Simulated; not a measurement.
# K2MoO4 (C2/m): V_O (site 1), q = −1, part 2 of 2

Wanted: the geometry of V_O (site 1) at charge −1 in K2MoO4 (C2/m), and the states that it brings. We take a cell of 56 host atoms with 1 O taken out.

Plane-wave PAW DFT, PBEsol and r2SCAN; relaxation and single points of a defect supercell at fixed charge in a uniform background.

So far: The structure; Relaxing the atoms, PBEsol.

## 3. Single point

Level of this step: plane-wave PAW DFT, PBEsol; single point of a charged defect supercell on the structure relaxed with PBEsol.

Defect states can disperse in a cell of this size, so the energy is taken again at a 2×2×2 shifted mesh, on the relaxed structure. This run also reports how far each state near the gap is spread, and the spin density at the nuclei.

The sampling is now a 2×2×2 shifted mesh.

qm1_M1.point/input.yaml reads:

```yaml
crystal:
  checkpoint: "../qm1_M1.relax.run"
  host: checkpoint
total_charge: -1
basis:
  ecutwfc: 420
  xc_grid: 2
hamiltonian:
  xc: pbesol
kpoints:
  mp_grid: { grid: [2, 2, 2], shift: [0.5, 0.5, 0.5] }
magnetization:
  spin_polarized: true
  initial_magnetization: 1
  spin_locking: { lock_magnetization: hard }
scf:
  occupations: { method: fermi_dirac, width: 0.01 }
  max_iter: 60
output:
  forces: true
  eigenvalues: true
  charged_corrections:
    epsilon: [2.71, 2.75, 2.72]
    static_epsilon: [[6.43, 0.0, -0.24], [0.0, 13.84, 0.0], [-0.24, 0.0, 5.46]]
    defect_position: [0.346946, 0.727723, 0.414362]
  eigenstates: { localisation: true }
  populations: true
  efg: {}
checkpoint:
  read: "../qm1_M1.relax.run"
  write: "../qm1_M1.point.run"
  compress: false
  write_wavefunctions: false
  write_every: 100000
```

Started as:

```bash
dft run input.yaml --threads 4 --pin off --max-ram 7536MiB --backend cpu --events-out ev --progress --plain --runs-dir out
```

Numbers of over 12 decimals in the logs are rounded to 6 here.

Output:

```text
[...]
crystal.checkpoint: the structure is that of <dir>, a `relax` run, at its step 11: its result, under pbesol at a charge of -1 e; 55 atoms read, 0 with a starting moment; crystal.structure_sha256 for this input is
Mo: output.efg is read without spin–orbit coupling, which moves field gradients at and beside such atoms by some per cent and up to a factor of two; PAW files take it under magnetization.noncollinear and magnetization.spin_orbit
[...]
Crystal: 55 atoms, lattice volume = 1005.578 Å³
Basis set: ecut = 420 eV, 19613 PW (Γ), exchange–correlation on 144×160×192 points (8 copies of the dense FFT grid, shifted against one another)
Bands: 277, of which v1, the nominal top of the filled ones, is band 222 counted from 1 (221 counted from 0)
Symmetry: 1 space group operations
[...]
k-points: 4 of 8 (time reversal used)
[...]
Starting moments: Σ|m| = 1 μB on 55 of 55 sites; this step starts from the density that it was given
[...]
SCF iter  12: F=-80850.329722 eV  HF=-80850.329722 eV  |F-HF|=5.57e-9  |Δ(HF+E_count)|=   4.87e-9  Δρ=4.40e-7 (↑4.40e-7 ↓3.42e-7)  dr2=8.44e-9  dr2_m=2.29e-10  M=1.000 μB ∫|m|=1.076 μB  ethr=1.15e-11  ⟨swp⟩=2.0  Hψ=4021  notcnv=0
SCF 1 converged in 12 iterations: F = -80850.329722 eV  dr2 = 8.44e-9
[...]
SCF converged after 12 iterations
Stability checked in part: among states of this total moment the steps that led to this state did not find it unstable. No probe was made; neither looks for a lower state of another moment (fixed_total_moment; see scf.lower_state_search)
Magnetization: 1.0000 μB (222.0000 up, 221.0000 down)
Absolute magnetization: 1.0814 μB (∫|ρ↑−ρ↓|, with the PAW one-centre terms)
[...]
Per-site moments (μB) at R_I (Å): [(0.000233751, 1.094743), (0.000503558, 1.109155), (0.000765277, 1.095753), [... 52 left out ...]
Free energy (F): -80850.329722 eV
[...]
Internal energy: -80850.324446 eV  (E = F + TS)
E sigma→0 (E₀):  -80850.327084 eV
Entropy (-TS):   -0.005277 eV (-0.096 meV/atom)
Fermi energy:    7.794288 (↑ 7.794786, ↓ 7.161809) eV
[...]
--- Forces (eV/Å), atoms counted from 1 ---
  atom   1  K     -0.00059304    -0.00046790     0.00074519
  atom   2  K     -0.00455100    -0.00012317    -0.00123806
  [... 2 atoms left out ...]
  atom   5  K      0.00135505     0.00039665    -0.00145644
  [... 3 atoms left out ...]
  atom   9  K      0.00355281     0.00589539    -0.00301285
  [... 4 atoms left out ...]
  atom  14  K      0.00352661    -0.00430492    -0.00580396
  [... 8 atoms left out ...]
  atom  23  Mo    -0.01091517     0.02306725     0.01102692
  [... 1 atom left out ...]
  atom  25  O      0.00196987    -0.00224879    -0.01338289
  [... 6 atoms left out ...]
  atom  32  O     -0.01239137    -0.00599763     0.00504372
  [... 2 atoms left out ...]
  atom  35  O     -0.00384054    -0.02619819     0.01547714
  [... 6 atoms left out ...]
  atom  42  O     -0.01038466    -0.00190371    -0.01064463
  [... 11 atoms left out ...]
  atom  54  O      0.02211266    -0.00386001    -0.00718214
  [... 1 atom left out ...]
  max |Σ_I F_I| component: 3.43e-5 eV/Å
--- PAW observables at the nuclei: V_zz in 10²¹ V/m², potentials from the cell's mean, atoms counted from 1 ---
  atom   1  K  V_zz =    +1.784296   η = 0.7841   by run symmetry: allowed
            electrostatic potential = -2064.857519 V   contact ρ = 34665.295020 e/Å³   contact ρ_s (e/Å³): all electrons +0.023971, valence +0.023633
  [... 6 lines on atoms farther from the defect left out ...]
  atom   5  K  V_zz =    -1.356432   η = 0.7294   by run symmetry: allowed
[...]
atom   9  K  V_zz =    -0.947908   η = 0.1944   by run symmetry: allowed
[...]
atom  14  K  V_zz =    +2.015708   η = 0.7538   by run symmetry: allowed
[...]
atom  23  Mo V_zz =   +20.226703   η = 0.1137   by run symmetry: allowed
[...]
atom  25  O  V_zz =    +1.047370   η = 0.9626   by run symmetry: allowed
[...]
atom  32  O  V_zz =    +1.349683   η = 0.9403   by run symmetry: allowed
[...]
atom  35  O  V_zz =    -2.302938   η = 0.8633   by run symmetry: allowed
[...]
atom  42  O  V_zz =    +4.373631   η = 0.4533   by run symmetry: allowed
[...]
atom  54  O  V_zz =    +4.406034   η = 0.4410   by run symmetry: allowed
[...]
--- Charged-cell corrections in eV (Makov–Payne, q = -1.000 e, ε = [2.710, 2.750, 2.720] of the electrons, [[6.430, 0.000, -0.240], [0.000, 13.840, 0.000], [-0.240, 0.000, 5.460]] with the ions) ---
[...]
F Makov-Payne    = n/a  (the rows are of the electrons' constant alone; dft place-levels tells what screens the charge)
[...]
--- Band table (eV; the first three rows and the last of 8) ---
[...]
[... further k-points left out ...]
--- Löwdin populations: 55 sites ---
  site symbol       q [e]    m [muB]
     0      K      8.2003     0.0001
     1      K      8.1950     0.0019
  [... 2 atoms left out ...]
     4      K      8.2182     0.0011
  [... 3 atoms left out ...]
     8      K      8.2234     0.0008
  [... 4 atoms left out ...]
    13      K      8.2238    -0.0003
  [... 8 atoms left out ...]
    22     Mo     13.2995     0.4782
  [... 1 atom left out ...]
    24      O      6.7198     0.0018
  [... 6 atoms left out ...]
    31      O      6.7327     0.0044
  [... 2 atoms left out ...]
    34      O      6.7996     0.0903
  [... 6 atoms left out ...]
    41      O      6.7728     0.0072
  [... 11 atoms left out ...]
    53      O      6.7710     0.0069
  [... 1 atom left out ...]
  spilling = 0.006082 (of n_electrons = 443.000000)
```

Run time: 3 min. Hardware: 4 threads of Arm Neoverse V2, shared host; peak memory 5.5 GiB.

Reading the cycles: dr2 is the Hartree energy of the density residual (eV), the measure of convergence; HF is the Harris–Foulkes estimate of the energy, which meets the free energy F at convergence.

Under PBEsol at a 2×2×2 shifted mesh the largest force component on this structure is 0.05 eV/Å.

From eigenstates.tsv, first k-point; energies on the run's zero. The participation number counts the atoms that a state is spread over, of 55; bands count from 0.

| spin | band | energy (eV) | occupation | participation | largest share on | share |
| --- | --- | --- | --- | --- | --- | --- |
| down | 215 | 3.284 | 1.00 | 18.4 | O31 | 0.12 |
| down | 216 | 3.307 | 1.00 | 11.5 | O35 | 0.20 |
| down | 217 | 3.496 | 1.00 | 4.3 | O54 | 0.28 |
| down | 218 | 3.615 | 1.00 | 3.2 | O42 | 0.43 |
| down | 219 | 3.803 | 1.00 | 2.4 | O35 | 0.62 |
| down | 220 | 6.477 | 1.00 | 2.4 | Mo23 | 0.64 |
| down | 221 | 7.848 | 0.00 | 19.6 | Mo19 | 0.10 |
| down | 222 | 7.961 | 0.00 | 13.4 | Mo21 | 0.16 |
| down | 223 | 7.975 | 0.00 | 15.1 | Mo21 | 0.15 |
| down | 224 | 8.000 | 0.00 | 15.1 | Mo19 | 0.16 |
| down | 225 | 8.020 | 0.00 | 19.7 | Mo19 | 0.10 |
| up | 216 | 3.288 | 1.00 | 14.5 | O31 | 0.14 |
| up | 217 | 3.464 | 1.00 | 4.4 | O54 | 0.28 |
| up | 218 | 3.609 | 1.00 | 3.3 | O42 | 0.42 |
| up | 219 | 3.768 | 1.00 | 2.4 | O35 | 0.61 |
| up | 220 | 6.315 | 1.00 | 2.3 | Mo23 | 0.65 |
| up | 221 | 7.772 | 0.90 | 6.9 | Mo23 | 0.35 |
| up | 222 | 7.804 | 0.29 | 13.7 | Mo23 | 0.21 |
| up | 223 | 7.918 | 0.00 | 12.2 | Mo21 | 0.20 |
| up | 224 | 7.950 | 0.00 | 15.2 | Mo21 | 0.15 |
| up | 225 | 7.958 | 0.00 | 18.3 | Mo20 | 0.13 |
| up | 226 | 7.979 | 0.00 | 14.9 | Mo17 | 0.18 |

Valence electrons by atom (Löwdin), nearest atoms first, with the excess over far atoms of the same element, which can also hold differences between inequivalent host sites (the log counts sites from 0):

| atom | distance from the centre (Å) | electrons | excess |
| --- | --- | --- | --- |
| Mo23 | 2.02 | 13.300 | 0.820 |
| O54 | 2.73 | 6.771 | 0.054 |
| K9 | 2.75 | 8.223 | 0.027 |
| O42 | 2.75 | 6.773 | 0.056 |
| K14 | 2.85 | 8.224 | 0.027 |
| K1 | 2.86 | 8.200 | 0.004 |
| K5 | 2.88 | 8.218 | 0.022 |
| O35 | 2.90 | 6.800 | 0.083 |

The largest moments in the atoms' spheres: Mo23 0.22, O35 0.06, Mo22 0.03, Mo19 0.02, Mo21 0.02, Mo20 0.02 μB.

Contact couplings A = (2/3) μ0 ge μB gN μN ρs / (2S h), for each element's most abundant magnetic isotope:

| atom | isotope | distance from the centre (Å) | contact spin density (e/Å³) | A (MHz) |
| --- | --- | --- | --- | --- |
| Mo23 | 95Mo | 2.02 | -0.336 | 14.6 |
| Mo22 | 95Mo | 4.63 | -0.0942 | 4.1 |
| Mo19 | 95Mo | 5.83 | -0.0846 | 3.7 |
| Mo21 | 95Mo | 6.37 | -0.0846 | 3.7 |
| Mo24 | 95Mo | 6.50 | -0.0717 | 3.1 |
| Mo20 | 95Mo | 4.10 | -0.0681 | 3.0 |
| Mo18 | 95Mo | 3.83 | -0.0654 | 2.8 |
| Mo17 | 95Mo | 5.02 | -0.0620 | 2.7 |
| K4 | 39K | 4.92 | 0.0572 | 1.8 |
| K2 | 39K | 5.86 | 0.0452 | 1.4 |

## 4. Single point, r2SCAN

r2SCAN on the same structure is run to see how far the result rests on the functional, though not on the errors that semilocal functionals share; the sampling changes too, to one point at (¼, ¼, ¼), so differences hold both changes.

The sampling is now one point at (¼, ¼, ¼).

qm1_M1.r2scan/input.yaml reads:

```yaml
crystal:
  checkpoint: "../qm1_M1.relax.run"
  host: checkpoint
total_charge: -1
basis:
  ecutwfc: 500
  xc_grid: 2
hamiltonian:
  xc: r2scan
kpoints:
  mp_grid: { grid: [1, 1, 1], shift: [0.25, 0.25, 0.25] }
magnetization:
  spin_polarized: true
  initial_magnetization: 1
  spin_locking: { lock_magnetization: hard }
scf:
  occupations: { method: fermi_dirac, width: 0.01 }
  max_iter: 60
output:
  forces: true
  eigenvalues: true
  charged_corrections:
    epsilon: [2.71, 2.75, 2.72]
    static_epsilon: [[6.43, 0.0, -0.24], [0.0, 13.84, 0.0], [-0.24, 0.0, 5.46]]
    defect_position: [0.346946, 0.727723, 0.414362]
checkpoint:
  write: "../qm1_M1.r2scan.run"
  compress: false
  write_wavefunctions: false
  write_every: 100000
```

Output:

```text
[...]
Warning: This run holds its total moment fixed (magnetization.spin_locking.lock_magnetization: hard) and mixes its density by anderson or broyden (scf.mixing.algorithm, typed or taken by auto). [...]
[...]
Crystal: 55 atoms, lattice volume = 1005.578 Å³
Basis set: ecut = 500 eV, 25525 PW (Γ), exchange–correlation on 144×180×200 points (8 copies of the dense FFT grid, shifted against one another)
Bands: 277, of which v1, the nominal top of the filled ones, is band 222 counted from 1 (221 counted from 0)
Symmetry: 1 space group operations
[...]
k-points: 1
[...]
Starting moments: Σ|m| = 1 μB on 1 of 55 sites
[...]
--- Forces (eV/Å), atoms counted from 1 ---
  atom   1  K      0.02589809     0.02275686     0.02425249
  atom   2  K      0.01087733     0.00101010     0.00946470
  [... 2 atoms left out ...]
  atom   5  K     -0.01463282     0.02105818    -0.00782886
  [... 3 atoms left out ...]
  atom   9  K      0.01370909     0.02790875     0.00082572
  [... 4 atoms left out ...]
  atom  14  K     -0.04502608     0.00455965     0.01002771
  [... 8 atoms left out ...]
  atom  23  Mo    -0.02913703    -0.24497895     0.16696943
  [... 1 atom left out ...]
  atom  25  O     -0.01588734     0.12048751    -0.08356357
  [... 6 atoms left out ...]
  atom  32  O      0.00002467    -0.12637205     0.03776569
  [... 2 atoms left out ...]
  atom  35  O      0.02238948     0.34079529    -0.33661794
  [... 6 atoms left out ...]
  atom  42  O     -0.34712362    -0.05452848     0.06270107
  [... 11 atoms left out ...]
  atom  54  O      0.35814054    -0.06243786     0.09039401
  [... 1 atom left out ...]
  max |Σ_I F_I| component: 1.62e-3 eV/Å
[...]
--- Band table (eV) ---
[...]
[key lines of the parts left out:]
SCF converged after 23 iterations
Magnetization: 1.0000 μB (222.0000 up, 221.0000 down)
Free energy (F): -82080.954949 eV
Fermi energy:    7.826378 (↑ 7.826380, ↓ 7.224560) eV
```

The job ended after 2.6 min (4 threads; peak memory 4.1 GiB).

Under r2SCAN at one point at (¼, ¼, ¼) the largest force component on this structure is 0.36 eV/Å, so it isn't at rest in these settings. Filled and empty levels lie 0.04 eV apart, against 0.03 eV under PBEsol at the same k-points.

The largest moments in the atoms' spheres: Mo23 0.26, O35 0.07, Mo22 0.03, Mo19 0.02, Mo21 0.02, Mo24 0.02 μB.

From the caveats of place-levels on the PBEsol run of this state at a 2×2×2 shifted mesh, each cut to its opening words:

- charge −1 (1 μB): it parts from the run at its places by a charge that spreads by about 1.7 Å along one vector (1.3 Å or more is wide), by its potential at epsilon [2.71, 2.75, [...]
- charge −1 (1 μB): a band-filling correction moves a carrier to the host's band edge, which changes its energy by -0.134 eV
- charge −1 (1 μB): its displacements don't fall off away from the defect: farther atoms stand 0.065 Å off the host's places

## 5. Summary of results

- charge: −1
- total moment: 1.00 μB, locked in the input
- energy gained in the first finished relaxation of this state as set up: 1.64 eV, from the randomly displaced start
- largest displacement from the ideal sites (PBEsol): 0.40 Å
- atoms nearest to the centre (PBEsol): Mo 2.02, O 2.73, K 2.75, O 2.75, K 2.85, K 2.86, K 2.88, O 2.90 Å
- states at the filling edge: filled in part

What this shows: At charge −1 the cell relaxes by 1.64 eV from its start (a figure that depends in part on that start) in its first finished relaxation; after the last one (PBEsol) atoms stand up to 0.40 Å from the ideal sites. place-levels (PBEsol) holds charge −1 at 1 μB, and puts (0/−1) at 4.33 eV (with band filling) above the valence top, with a gap of 4.33 eV. The energy fell by 1.641 eV from the randomly displaced start; against the sites as typed, O54 ends farthest off, by 0.40 Å, once the mean shift is taken out. Against a neutral run at the same places, place-levels reads the difference in charge as wide (1.72 Å where it is widest against the cell, wide from 1.32 Å); the carrier so read can be that of either run. Under PBEsol at a 2×2×2 shifted mesh, some levels at the filling edge are filled in part, under a smearing of 0.01 eV. Under PBEsol at a 2×2×2 shifted mesh, the place-levels run that reads this state adds a band-filling term of -0.13 eV, which it does where it finds carriers beyond a band edge of the host. Under r2SCAN at one point at (¼, ¼, ¼), the place-levels run that reads this state adds a band-filling term of -0.12 eV, which it does where it finds carriers beyond a band edge of the host. Keep in mind: PBEsol makes the gap too small and tends to spread out bound carriers.

[Logs are printed without paths, hosts, clocks, repeated set-up lines and the standing remarks that a program may print on its own settings, such as how far it seeks lower states.]

[Hosts, paths, dates, database ids (printed as entryN), source tags and the programs' standing remarks are cut or masked in the printed files.]

[A defect's name tells the site on which it was built; relaxed atoms can leave that site.]

[For some hosts the program warned that the k-mesh of the response run may be too coarse for force constants and the static dielectric constant; such warnings are not shown here.]
